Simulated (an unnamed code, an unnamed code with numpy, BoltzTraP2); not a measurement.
# What limits the mobility in KBr

Wanted: Fröhlich constants, polaron energies and a first estimate of mobilities in KBr. The cell was relaxed beforehand at this level; its volume lies 10.0 % under that of the starting entry.

Main program and level: unnamed code; DFT LDA, scalar-relativistic, plane waves, PAW.

Most raw output is cut from this account.

**1. The structure**

Symmetry: Fm-3m, No. 225, cubic system. Conventional cell: a = 6.375 Å, b = 6.375 Å, c = 6.375 Å, α = 90.00°, β = 90.00°, γ = 90.00°. Nearest to K lie 6 Br at 3.19 Å. Br has 6 K at 3.19 Å nearest. Farther neighbours and most contacts between anions are not listed.

**2. Tighter thresholds**

The runs that follow take small differences, which need a base closer to rest than an ordinary relaxation gives.

input.yaml reads:

```yaml
crystal:
  lattice:
    - [0.0, 3.1875607708, 3.1875607708]
    - [3.1875607708, 0.0, 3.1875607708]
    - [3.1875607708, 3.1875607708, 0.0]
  atoms:
    - { symbol: K, position: [0.0, 0.0, 0.0] }
    - { symbol: Br, position: [0.5, 0.5, 0.5] }
kpoints:
  mp_grid: { grid: [6, 6, 6] }
hamiltonian:
  xc: lda
scf:
  occupations: { method: fixed }
output:
  forces: true
  stress: true
  eigenvalues: true
relax:
  adjacent_minimum: "off"
  f_tol: 0.001
  max_steps: 60
  cell: { stress_tol: 0.01 }
```

Started as:

```sh
$ dft run input.yaml --threads 2 --pin off --max-ram 5120MiB --backend cpu --events-out ev --progress --plain --runs-dir out
```

It took 1.5 s on 2 threads of Intel Xeon Platinum 8488C (Sapphire Rapids), shared host; peak memory 0.36 GiB.

Little changed from the start: no atom moved by 0.005 Å and no cell edge by 0.1 %.

Numbers from this step:

```yaml
free_energy: -4193.6379 eV
pressure: 1.01e-4 GPa
energy_per_atom: -2096.8190 eV
volume_per_atom: 32.33 Å³
vbm_k: 0, 0, 0
cbm_k: 0, 0, 0
gap_on_the_ground_state_mesh: 4.321 eV
direct_gap_on_the_ground_state_mesh: 4.321 eV
```

**3. Effective masses**

Central differences along 13 directions give the curvature at each extremum. Two step lengths are used, which the caption names.

input.yaml reads:

```yaml
crystal:
  lattice:
    - [0.0, 3.1858006224, 3.1858006224]
    - [3.1858006224, 0.0, 3.1858006224]
    - [3.1858006224, 3.1858006224, 0.0]
  atoms:
    - { symbol: K, position: [0.0, 0.0, 0.0] }
    - { symbol: Br, position: [0.5, 0.5, 0.5] }
kpoints:
  mp_grid: { grid: [6, 6, 6] }
hamiltonian:
  xc: lda
scf:
  occupations: { method: gaussian, width: 0.01 }
  n_extra_bands: 8
output:
  eigenvalues: true
  eigenstates:
    kpoints:
      - [0.0, 0.0, 0.0]
      - [0.0, 0.004056287, 0.004056287]
      - [0.004056287, 0.0, 0.004056287]
      - [0.004056287, 0.004056287, 0.0]
      - [0.002868228, 0.002868228, 0.005736457]
      - [-0.002868228, 0.002868228, 0.0]
      - [0.002868228, 0.005736457, 0.002868228]
      - [-0.002868228, 0.0, 0.002868228]
      [... 98 more points cut here ...]
checkpoint:
  read: start.run
  write: ck
  compress: false
  write_wavefunctions: false
  write_every: 100000
```

The job ended after 1.6 s (2 threads; peak memory 0.37 GiB; 3 s of CPU time).

This step gave:

| Item | Value |
| --- | --- |
| gap | 4.321 eV |
| least direct gap at the extrema | 4.321 eV |

Principal masses from central differences at 0.008 and 0.03 1/Å; none where several bands meet, where no mass tensor could be fitted or where the gap at the point is too small for a parabola. Band extrema:

```csv
band,point,k1,k2,k3,valleys in the zone,degeneracy,E - E_VBM (eV),direct gap there (eV),m1 (m_e),m2 (m_e),m3 (m_e),DOS mass of one valley (m_e),conductivity mass (m_e),non-parabolicity (1/eV)
conduction,Γ,0,0,0,1,1,4.321,4.321,0.343,0.343,0.343,0.343,0.343,-
valence,Γ,0,0,0,1,3,0,4.321,-,-,-,-,-,-
```

The refined gap is 4.321 eV, within a few meV of the value on the ground-state mesh. The valence top is threefold here, which spin–orbit coupling would split.

**4. Deformation potentials**

Levels of different cells share no zero. Differences between bands need none; single edges are taken against the potential at the nuclei and a deep semicore band.

This step: DFT LDA, scalar-relativistic, plane waves, PAW (unnamed code with numpy post-processing).

Numbers from this step:

```yaml
bulk_modulus: 20.3 GPa
conduction_volume_potential: -1.233 eV, from the deepest semicore band
valence_volume_potential: 1.734 eV, from the deepest semicore band
c11: 50.3 GPa
c12: 5.3 GPa
c44: 5.1 GPa
shear_deformation_potential_b: -0.343 eV (Bir-Pikus, valence band at Γ)
shear_deformation_potential_d: -1.398 eV (Bir-Pikus, valence band at Γ)
volume_deformation_potential_of_the_gap: -2.967 eV, dE_gap/dlnV
pressure_coefficient_of_the_gap: 146.2 meV/GPa
```

Central differences at +-0.005; hydro per unit volume strain; trig: xy = yz = xz; mean over a degenerate set; potential at the nuclei: smooth potential under a Gaussian of 0.2 Å, mean over atoms; neither reference gives absolute potentials. Deformation, by row:

```csv
strain,band,point,kx (Å⁻¹),ky (Å⁻¹),kz (Å⁻¹),"dE/d(strain), from the electrostatic potential at the nuclei (eV)",the same from the deepest semicore band (eV),lowest branch less the mean (eV),highest branch less the mean (eV)
hydro,conduction,Γ,0,0,0,-2.13,-1.233,-,-
hydro,valence,Γ,0,0,0,0.837,1.734,0,0
zz,conduction,Γ,0,0,0,-2.133,-1.237,-,-
zz,valence,Γ,0,0,0,0.832,1.728,-0.687,0.343
trig,conduction,Γ,0,0,0,-0.011,-0.007,-,-
trig,valence,Γ,0,0,0,-0.005,-0.002,-4.844,2.422
```

One per cent more volume, by uniform scaling, moves the gap of 4.32 eV by -30 meV.

**5. Zone-centre phonons and dielectric response**

The response to fields and displacements at Γ gives ε∞, the Born charges and the optical modes.

This step: DFT LDA, scalar-relativistic, plane waves, PAW (unnamed code).

input.yaml, the sections that differ from step 3:

```yaml
scf:
  occupations: { method: fixed }
output:
  eigenvalues: true
phonons:
  method: dfpt
  dielectric: true
  rigid_motions: translations
# crystal, kpoints, hamiltonian: as in step 3
# checkpoint: removed
```

Run time: 8.3 s. Hardware: 2 threads; peak memory 0.47 GiB; 16 s of CPU time.

Numbers from this step:

```yaml
gamma_frequencies: 0, 0, 0, 129.9, 129.9, 129.9 cm⁻¹ (negative: imaginary), no LO-TO term
point_group: m-3m
```

ε∞:

```
2.76 0.00 0.00
0.00 2.76 0.00
0.00 0.00 2.76
```

ε₀ (ions relaxed, fixed cell):

```
4.84 0.00 0.00
0.00 4.84 0.00
0.00 0.00 4.84
```

Born charge (rows field, columns displacement) (e), principal values of the symmetric part by kind of site:

```csv
atom,atoms with these values,low,middle,high,mean
K1,1,1.10,1.10,1.10,1.10
Br2,1,-1.10,-1.10,-1.10,-1.10
```

In full for K1:

```
1.10 0.00 0.00
0.00 1.10 0.00
0.00 0.00 1.10
```

Transverse modes. Lines of the infrared spectrum (strongest = 100):

```csv
position (cm⁻¹),label,"IR intensity ((D/A)^2/amu), degenerate modes summed, relative"
130,T1u,100
```

No LO-TO term; unit eigenvectors of the mass-weighted matrix. Modes at Γ, with each element's share of the kinetic energy:

```csv
mode,frequency (cm⁻¹),symmetry,K %,Br %
1,0.0,T1u,33,67
2,0.0,T1u,33,67
3,0.0,T1u,33,67
4,129.9,T1u,67,33
5,129.9,T1u,67,33
6,129.9,T1u,67,33
```

Displacements in mode 5 (129.9 cm⁻¹), the largest set to 1:
```
K1   0.00  0.13  1.00
Br2  0.00 -0.06 -0.49
```

The ions raise the dielectric constant from 2.76 to 4.84, as means over the axes. At Γ itself the modes leave out the LO-TO term; with it the longitudinal polar modes lie above their transverse partners.

**6. Models fed with these numbers**

The masses and dielectric data now enter closed formulas: Feynman's polaron for polar coupling, and, with the potentials and the stiffness, relaxation times for acoustic, polar and impurity scattering.

This step: DFT LDA, scalar-relativistic, plane waves, PAW (unnamed code with numpy post-processing).

Parabolic valleys; elastic rates added, polar scattering with in-scattering (Rode's ladder). Electrons at 300 K, model:

```csv
n = N_ionised (cm^-3),mobility (cm²/Vs),|S| (uV/K),conductivity (S/cm),power factor (uW/cm K²)
1.00e15,52,953,0.00833,0.00757
1.00e16,51.2,757,0.082,0.047
1.00e17,48,565,0.77,0.246
1.00e18,41.9,378,6.71,0.96
1.00e19,38.7,192,62.1,2.29
1.00e20,36.5,61,585,2.14
```

Isotropic Froehlich model, one effective LO mode; binding, v, w, mass and radius near 0 K, while the mobility takes v and w at 300 K. Polarons, by row:

```csv
carrier,Froehlich alpha,alpha hw (meV),Feynman binding energy (meV),v,w,model mass v²/w² (band masses),radius (Å),Hellwarth mobility at 300 K (cm²/Vs)
electron,2.31,49.2,51,3.25,2.62,1.54,37.1,33.1
hole,5.83,124,140,4.56,1.86,6.02,8,0.837
```

300 K, model. The mobility, electron, mobility by carriers:

```csv
carriers (cm^-3),"mobility, electron, mobility (cm²/Vs)"
1.0e15,52
1.0e16,51.2
1.0e17,48
1.0e18,41.9
1.0e19,38.7
1.0e20,36.5
```

Models at n = N_ionised = 1e16 cm^-3; no intervalley or optical deformation scattering. Electron mobility against temperature; values in cm²/Vs:

```csv
temperature (K),Hellwarth polaron,acoustic,polar optical,impurity,total
100,107,1.1e5,367,2950,269
150,59,60100,135,4580,120
200,44.3,39100,82.6,6350,78.1
300,33.1,21300,52.3,10200,51.2
400,28.2,13800,42,14500,41.5
500,25.3,9890,36.5,19100,36.2
700,21.7,5970,30.4,29100,30.1
```

Models at n = N_ionised = 1e16 cm^-3; no intervalley or optical deformation scattering. Table of hole mobility, Hellwarth polaron by temperature:

```csv
temperature (K),"hole mobility, Hellwarth polaron (cm²/Vs)"
100,2.22
150,1.2
200,0.962
300,0.837
400,0.801
500,0.78
700,0.748
```

Formulas: α = (e²/4πε₀ħ)(1/ε∞ − 1/ε₀)√(m/2ħω) with the density-of-states mass of one valley; Feynman's variational v and w at temperature (Ōsaka), with Hellwarth's mobility on the conductivity mass; acoustic rate ∝ D² kT g(E)/C; Brooks–Herring impurities; elastic rates added at each energy, and the polar term solved with its in-scattering on Rode's ladder of energies E ± ħω; hydrogenic level 13.6 eV · m/ε₀² on the conductivity mass. The relaxation-time rows were computed again from the same inputs, since a first pass had left out the in-scattering and read low.

The models took:

| Quantity | Value |
| --- | --- |
| masses from | DFT LDA, scalar-relativistic, plane waves, PAW  |
| coupling from | DFT LDA, scalar-relativistic, plane waves, PAW  |
| ε∞ | 2.759  |
| ε static | 4.841  |
| LO energy | 21.34 meV, effective (Hellwarth-Biaggio B) |
| longitudinal modulus | 36.3 GPa |
| potential reference | deepest semicore band  |
| electron DOS mass | 0.343 m_e, one valley and band |
| electron conductivity mass | 0.343 m_e |
| electron valleys or bands | 1  |
| electron deformation potential | 1.23 eV (0.5 at least) |
| hole DOS mass | 2.2 m_e, one valley and band |
| hole conductivity mass | 2.39 m_e |
| hole valleys or bands | 3  |

**7. Outcome**

```yaml
electron_polaron: α = 2.31, binding 51 meV, Hellwarth mobility (polar modes) 33.1 cm²/Vs at 300 K
hole_polaron: α = 5.83, binding 140 meV, Hellwarth mobility (polar modes) 0.837 cm²/Vs at 300 K
electron_mobility_model_300_k_1e17_cm_minus3: 48 cm²/Vs
```

**Reading.** The relaxation-time mobilities include in-scattering, computed again from the inputs after a first pass without it. Both carriers couple with intermediate strength, and form large polarons of raised mass. No relaxation-time mobility is given for the hole: its polar coupling is too strong for a scattering picture. The continuum model cannot tell whether a carrier traps itself on a few atoms, as holes do in many halides and oxides. Two models stand side by side: the polaron model dresses the carrier and counts polar modes alone, while the relaxation-time model keeps the bare mass and adds acoustic and impurity scattering, so their mobilities need not agree. Hellwarth's formula also reads low where kT is well under the phonon energy, by about 3kT/2ħω. For electrons at 300 K and 1e16 cm⁻³ the polar optical scattering limits the model's mobility. These are closed-form models on parabolic, isotropic bands, good for trends. They leave out intervalley, optical deformation and piezoelectric scattering, so where polar coupling is weak the mobilities can be several times too high, for holes up to ten times. Semilocal functionals usually give gaps that are too small, and light masses that are too light along with them. Spin–orbit coupling is left out, which can shift and split bands of the heavier elements.

[Launcher and loader lines and one remark on files are left out of these logs.]

[Logs are printed without paths, hosts, clocks, repeated set-up lines and the standing remarks that a program may print on its own settings, such as how far it seeks lower states.]

[Hosts, paths, dates, database ids (printed as entryN), source tags and the programs' standing remarks are cut or masked in the printed files.]
